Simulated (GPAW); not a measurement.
## How the form of the self-energy moves the gap of LiBr (Fm-3m)

Wanted: the gap of LiBr (Fm-3m) under several approximations, with cost.

Program: GPAW 26.7.0. Level of theory: PBE and many-body steps on it, plane waves. Results are calculated unless marked as measured.

## Step 1: The structure

It takes space group Fm-3m (No. 225, cubic). The conventional cell has a = 5.501 Å, b = 5.501 Å, c = 5.501 Å, α = 90.00°, β = 90.00°, γ = 90.00°. Li has 6 Br at 2.75 Å nearest. Nearest to Br lie 6 Li at 2.75 Å. Farther neighbours and most contacts between anions are not listed.

Coordinates:

```xyz
2
Lattice="0.0000 2.7507 2.7506 2.7506 0.0000 2.7506 2.7506 2.7507 0.0000" Properties=species:S:1:pos:R:3 pbc="T T T"
Li    0.0000    0.0000    0.0000
Br    2.7506    2.7507    2.7506
```

The cell and positions come from the Crystallography Open Database and are kept as given unless a step says otherwise.

## Step 2: Empty states on the mesh, 6×6×6 mesh, 228 bands

This step: GPAW 26.7.0; DFT, PBE, plane waves, PAW.

The sums over transitions need many empty states on a uniform mesh; this step solves for them.

run.py

```python
import json
import numpy as np
from gpaw.mpi import world
from gpaw import GPAW

calc = GPAW('gs.gpw').fixed_density(kpts={'size': (6, 6, 6), 'gamma': True},
    parallel={'domain': 1, 'band': 1},
    txt='nscf.txt')
calc.diagonalize_full_hamiltonian(nbands=228)
calc.write('full.gpw', mode='all')
res = {}
kpts = calc.get_ibz_k_points()
res['kpts'] = kpts
res['eigenvalues'] = [calc.get_eigenvalues(kpt=k) for k in range(len(kpts))]
res['n_electrons'] = calc.get_number_of_electrons()

if world.rank == 0:
    with open('result.json', 'w') as f:
        json.dump(res, f, default=lambda x: x.tolist())
```

Run with:

```sh
mpirun -n 4 gpaw python run.py
```

Numbers of over 12 decimals in the logs are rounded to 6 here.

The program printed:

```text
Diagonalizing LCAO Hamiltonian
Converting LCAO to pw mode
convergence criteria:
- Maximum integral of absolute [eigenst]ate change: 4e-08 eV^2 / valence electron
maximum number of iterations: 100

SCF iterations
|iter     |     time |      energy | eigst |  dens |
|iter:   1|  |             | +0.89 |       |
|iter:   2|  |             | -0.59 |       |
|iter:   3|  |             | -1.41 |       |
|iter:   4|  |             | -2.42 |       |
|iter:   5|  |             | -4.07 |       |
|iter:   6|  |             | -5.72 |       |
|iter:   7|  |             | -6.77 |       |
|iter:   8|  |             | -8.27c|       |
SCF steps: 8
  __  _  _
 | _ |_)|_||  |
 |__||  | ||/\| - 26.7.0

Input parameters:
  mode=PW(ecut=600.0),
  convergence={'density': 1e-06, 'bands': -3},
  gpts=array([24, 24, 24]),
  kpts=MonkhorstPack(size=(6, 6, 6), gamma=True),
  maxiter=100,
  nbands=11,
  occupations=Occupations(name='fermi-dirac', width=0.001, fixmagmom=False),
  parallel={'domain': 1, 'band': 1},
  xc=XC(name='PBE')
Matrix size: 1411x1411
# Writing to full.gpw (mode='all')
  [... matrices ...]

timing:  # [seconds]
  Total: 19.738  # ━━━━━━━━━━━━━━━━━━━━━━━━━━━━━━━━━━━━━━━━━━━━━━━━━━━━━━━━━━
```

Run time: 25 s. Hardware: 4 MPI ranks of Arm Neoverse N1, shared host; peak memory 1.5 GiB.

This step gave:

```
gap                                                           : 4.936 eV
k of the valence top                                          : 0, 0, 0
k of the conduction bottom                                    : 0, 0, 0
least direct gap                                              : 4.936 eV
k points computed                                             : 16
lowest point of the top converged band, above the valence top : 168.0689 eV
```

On this mesh the gap is 4.936 eV.

## Step 3: G0W0, Godby-Needs plasmon pole

Now the one-shot GW correction: screening in the RPA, then the self-energy of the levels asked for.

This step: G0W0 with a vertex from the rALDA kernel on PBE, plane waves, PAW.

run.py

```python
import json
import numpy as np
from gpaw.mpi import world
from gpaw.response.g0w0 import G0W0

gw = G0W0('full.gpw',
    filename='gw',
    kpts=[0],
    bands=(2, 6),
    ecut=175,
    nbands=218,
    integrate_gamma='WS',
    ppa=True,
    xc='rALDA',
    fxc_mode=None,
    fxc_modes=['GWP', 'GWS', 'GWG'],
    do_GW_too=True)
gw.calculate()
res = {mode: {k: v for k, v in r.items() if k != 'sigma_eskwn'}
       for mode, r in gw.all_results.items()}

if world.rank == 0:
    with open('result.json', 'w') as f:
        json.dump(res, f, default=lambda x: x.tolist())
```

Run with:

```sh
mpirun -n 4 gpaw python run.py
```

The program printed:

```text
Using integrator: PointIntegrator
FrequencyGridDescriptor(from 0.000+0.000j to 0.000+27.211j eV, 2 points)
Nonperiodic BCs:  [False False False]
Using integrator: PointIntegrator
FrequencyGridDescriptor(from 0.000+0.000j to 0.000+27.211j eV, 2 points)
Nonperiodic BCs:  [False False False]
  ___  _ _ _
 |   || | | |
 | | || | | |
 |__ ||_____|
 |___|

BZ k-points: Symmetries present (total): 48

  [... matrices ...]
216 k-points: 6 x 6 x 6 Monkhorst-Pack grid + [1/12,1/12,1/12]
16 k-points in the irreducible part of the Brillouin zone
       k-points in crystal coordinates                weights
   0:     0.00000000    0.00000000    0.00000000          1/216
   1:     0.16666667    0.16666667    0.00000000          6/216
   2:     0.16666667    0.16666667    0.16666667          8/216
   3:     0.33333333    0.16666667    0.16666667         12/216
   4:     0.33333333    0.33333333   -0.33333333         12/216
   5:     0.33333333    0.33333333    0.00000000          6/216
   6:     0.33333333    0.33333333    0.16666667         24/216
   7:     0.33333333    0.33333333    0.33333333          8/216
   8:     0.50000000    0.33333333   -0.33333333         24/216
   9:     0.50000000    0.33333333   -0.16666667         12/216
          ...
  15:     0.50000000    0.50000000    0.50000000          4/216

Distributing spins, k-points and bands (1 x 1 x 4) over 4 processes
Number of blocks: 1

Quasi particle states:
k-points (IBZ indices): [0]
Band range: (2, 6)
  [... matrices ...]
Computational parameters:
Plane wave cut-off: 175 eV
Number of bands: 218
Coulomb cutoff: None
Broadening: 0.1 eV

fxc modes: GW, GWG, GWP, GWS
Kernel: rALDA
Using Godby-Needs plasmon-pole approximation:
  Fitting energy: i*E0, E0 = 1.000 Hartree
Summing all q:

Calculating screened Coulomb potential
No Coulomb truncation
FrequencyGridDescriptor(from 0.000+0.000j to 0.000+27.211j eV, 2 points)
Removing empty qpoint cache files...

Calculating chi0 body with:
    Ground state adapter containing:
    Number of spins: 1
    Number of kpoints: 216
    Number of irreducible kpoints: 16
    Number of completely occupied states: 4
    Number of partially occupied states: 4
    Occupied states memory: 0.84375 M / cpu

    Linear response parametrization:
    q_c: [1.3877787807814457e-17, 1.3877787807814457e-17, 1.3877787807814457e-17]
    Number of frequency points: 2
    Planewave cutoff: 175.0
    Number of bands: 218
    Number of planewaves: 229
    Broadening (eta): 1e-06
    comm.size: 4
    kncomm.size: 4
    blockcomm.size: 1

    Memory estimate of potentially large arrays:
        chi0_wGG: 1.600372 M / cpu
Integrating chi0 body.

Symmetries of q_c:
    Direct symmetries (Uq -> q): 48
    Indirect symmetries (TUq -> q): 0
In total 48 allowed symmetries.

  [... matrices ...]
16 groups of equivalent kpoints. 92.592593% reduction.

Integral kind: response function
Integrating chi0 head and wings.

Symmetries of q_c:
    Direct symmetries (Uq -> q): 48
    Indirect symmetries (TUq -> q): 0
In total 48 allowed symmetries.

  [... matrices ...]
16 groups of equivalent kpoints. 92.592593% reduction.

Integral kind: response function wings
Calculating rALDA kernel at 175.0 eV cutoff
q point 0 complete
q point 1 complete
q point 2 complete
q point 3 complete
q point 4 complete
q point 5 complete
[...]
q point 9 complete
q point 10 complete
q point 11 complete
[... the further q-points ...]

Results:
f:      Occupation numbers
eps:     KS-eigenvalues [eV]
vxc:     KS vxc [eV]
exx:     Exact exchange [eV]
sigma:   Self-energies [eV]
dsigma:  Self-energy derivatives
Z:       Renormalization factors
qp:      QP-energies [eV]

k-point 0 (0): (0.000, 0.000, 0.000)                GWP
band       f     eps     vxc     exx   sigma  dsigma       Z      qp
                                                                  GWP
   2   1.000   0.844 -16.264 -19.835   1.608  -0.246   0.803  -0.731
   3   1.000   0.844 -16.264 -19.835   1.608  -0.246   0.803  -0.731
   4   0.000   5.781 -10.392  -6.257  -3.586  -0.196   0.836   6.239
   5   0.000  11.387  -9.104  -4.418  -3.970  -0.204   0.830  11.982
                                                                  GWS
   2   1.000   0.844 -16.264 -19.835   2.050  -0.211   0.826  -0.411
   3   1.000   0.844 -16.264 -19.835   2.050  -0.211   0.826  -0.411
[...]
GWG
[...]
GW
[...]
3   1.000   0.844 -16.264 -19.835   1.595  -0.230   0.813  -0.761
   4   0.000   5.781 -10.392  -6.257  -3.398  -0.182   0.846   6.403
   5   0.000  11.387  -9.104  -4.418  -3.756  -0.191   0.839  12.168
```

It took 17 min on 4 MPI ranks; peak memory 3.7 GiB.

This step gave:

```yaml
gap_with_the_vertex_in_the_polarisability: 6.970 eV
gap_with_the_vertex_in_the_self_energy: 7.338 eV
gap_with_the_vertex_in_both: 7.158 eV
g0w0_gap_on_the_points_computed: 7.165 eV
least_direct_g0w0_gap_on_the_computed_points: 7.165 eV
z_at_the_valence_top: 0.8128
z_at_the_conduction_bottom: 0.8458
starting_gap_on_the_mesh: 4.936 eV
k_of_the_valence_top: 0, 0, 0
k_of_the_conduction_bottom: 0, 0, 0
```

The gap on the mesh goes from 4.94 eV to 7.16 eV, a correction of +2.23 eV.

## Step 4: G0W0 with rALDA vertex

Changes to run.py since step 3:

```diff
@@ -9,4 +9,4 @@
     bands=(2, 6),
-    ecut=175,
-    nbands=218,
+    ecut=105,
+    nbands=101,
     integrate_gamma='WS',
@@ -14,5 +14,3 @@
     xc='rALDA',
-    fxc_mode=None,
-    fxc_modes=['GWP', 'GWS', 'GWG'],
-    do_GW_too=True)
+    fxc_mode='GWG')
 gw.calculate()
```

Run with:

```sh
mpirun -n 4 gpaw python run.py
```

The program printed:

```text
Using integrator: PointIntegrator
FrequencyGridDescriptor(from 0.000+0.000j to 0.000+27.211j eV, 2 points)
Nonperiodic BCs:  [False False False]
Using integrator: PointIntegrator
FrequencyGridDescriptor(from 0.000+0.000j to 0.000+27.211j eV, 2 points)
Nonperiodic BCs:  [False False False]
  ___  _ _ _
 |   || | | |
 | | || | | |
 |__ ||_____|
 |___|

BZ k-points: Symmetries present (total): 48

  [... matrices ...]
216 k-points: 6 x 6 x 6 Monkhorst-Pack grid + [1/12,1/12,1/12]
16 k-points in the irreducible part of the Brillouin zone
       k-points in crystal coordinates                weights
   0:     0.00000000    0.00000000    0.00000000          1/216
   1:     0.16666667    0.16666667    0.00000000          6/216
   2:     0.16666667    0.16666667    0.16666667          8/216
[...]
9:     0.50000000    0.33333333   -0.16666667         12/216
          ...
  15:     0.50000000    0.50000000    0.50000000          4/216

Distributing spins, k-points and bands (1 x 1 x 4) over 4 processes
Number of blocks: 1

Quasi particle states:
k-points (IBZ indices): [0]
Band range: (2, 6)
  [... matrices ...]
Computational parameters:
Plane wave cut-off: 105 eV
Number of bands: 101
Coulomb cutoff: None
Broadening: 0.1 eV

fxc modes: GWG
Kernel: rALDA
Using Godby-Needs plasmon-pole approximation:
  Fitting energy: i*E0, E0 = 1.000 Hartree
Summing all q:

Calculating screened Coulomb potential
No Coulomb truncation
FrequencyGridDescriptor(from 0.000+0.000j to 0.000+27.211j eV, 2 points)
Removing empty qpoint cache files...

Calculating chi0 body with:
    Ground state adapter containing:
    Number of spins: 1
    Number of kpoints: 216
    Number of irreducible kpoints: 16
    Number of completely occupied states: 4
    Number of partially occupied states: 4
    Occupied states memory: 0.84375 M / cpu

    Linear response parametrization:
    q_c: [1.3877787807814457e-17, 1.3877787807814457e-17, 1.3877787807814457e-17]
    Number of frequency points: 2
    Planewave cutoff: 105.0
    Number of bands: 101
    Number of planewaves: 113
    Broadening (eta): 1e-06
    comm.size: 4
    kncomm.size: 4
    blockcomm.size: 1

    Memory estimate of potentially large arrays:
        chi0_wGG: 0.389679 M / cpu
Integrating chi0 body.

Symmetries of q_c:
    Direct symmetries (Uq -> q): 48
    Indirect symmetries (TUq -> q): 0
In total 48 allowed symmetries.

  [... matrices ...]
16 groups of equivalent kpoints. 92.592593% reduction.

Integral kind: response function
Integrating chi0 head and wings.

Symmetries of q_c:
    Direct symmetries (Uq -> q): 48
    Indirect symmetries (TUq -> q): 0
In total 48 allowed symmetries.

  [... matrices ...]
16 groups of equivalent kpoints. 92.592593% reduction.

Integral kind: response function wings
Calculating rALDA kernel at 105.0 eV cutoff
q point 0 complete
q point 1 complete
q point 2 complete
[...]
q point 10 complete
q point 11 complete
[... the further q-points ...]

Results:
f:      Occupation numbers
eps:     KS-eigenvalues [eV]
vxc:     KS vxc [eV]
exx:     Exact exchange [eV]
sigma:   Self-energies [eV]
dsigma:  Self-energy derivatives
Z:       Renormalization factors
qp:      QP-energies [eV]

k-point 0 (0): (0.000, 0.000, 0.000)                GWG
band       f     eps     vxc     exx   sigma  dsigma       Z      qp
                                                                  GWG
   2   1.000   0.844 -16.264 -19.835   2.206  -0.222   0.818  -0.272
   3   1.000   0.844 -16.264 -19.835   2.206  -0.222   0.818  -0.272
   4   0.000   5.781 -10.392  -6.257  -2.882  -0.168   0.856   6.854
   5   0.000  11.387  -9.104  -4.418  -3.178  -0.179   0.848  12.666
```

Elapsed: 4 min, on 4 MPI ranks; peak memory 2.3 GiB; 16 min of CPU time.

This step gave:

| Property | Result |
| --- | --- |
| quasiparticle gap on the points computed | 7.126 eV |
| least direct quasiparticle gap on the computed points | 7.126 eV |
| Z at the valence top | 0.8182 |
| Z at the conduction bottom | 0.8562 |
| starting gap on the mesh | 4.936 eV |
| k of the valence top | 0, 0, 0 |
| k of the conduction bottom | 0, 0, 0 |

Against G0W0 in GPAW (6×6×6 mesh, 218 bands, screening to 175 eV, Godby-Needs plasmon pole), the gap moves by −0.039 eV.

## Step 5: Side by side

Times are wall times on 4 MPI ranks of Arm Neoverse N1, shared host, good to a factor of about two.

```csv
run,mesh,bands,screening cutoff (eV),DFT gap (eV),gap on the mesh (eV),direct (eV),time
"G0W0, Godby-Needs plasmon pole",6×6×6,218,175,4.936,7.165,7.165,17 min
G0W0 with rALDA vertex,6×6×6,101,105,4.936,7.126,7.126,4 min
```

## Step 6: What came out

```json
{"G0W0, Godby-Needs plasmon pole": "7.165 eV", "G0W0 with rALDA vertex": "7.126 eV", "known limits": "not at the basis limit; no spin-orbit coupling"}
```

G0W0 with rALDA vertex: −0.039 eV against G0W0, Godby-Needs plasmon pole, at other bands or cutoff, so not like for like. With the rALDA kernel as a vertex the gap is 6.97 eV (in the polarisability), 7.34 eV (in the self-energy) and 7.16 eV (in both), against 7.16 eV without. Bands and cutoff are finite, so the gap is not at the basis limit. The miss can reach some tenths of an eV and take either sign; the mesh is an error of its own. These stock PAW sets were not made for GW; the filled d or f shell of Br lies in the frozen core, which bears on start and correction. In the G0W0 runs levels were corrected at 1 k point alone, so a gap called «on the mesh» is the least over those, and an edge elsewhere would be missed. The many-body steps are scalar-relativistic: spin-orbit coupling is not in them.

[Paths, hosts, dates, memory and timing lines, banners, echoed tables and standing remarks are left out of the program output.]

[Logs are printed without paths, hosts, clocks, repeated set-up lines and the standing remarks that a program may print on its own settings, such as how far it seeks lower states.]

[Runs of the session that timed out or met a known fault of the program may be left out.]

[Hosts, paths, dates, database ids (printed as entryN), source tags and the programs' standing remarks are cut or masked in the printed files.]
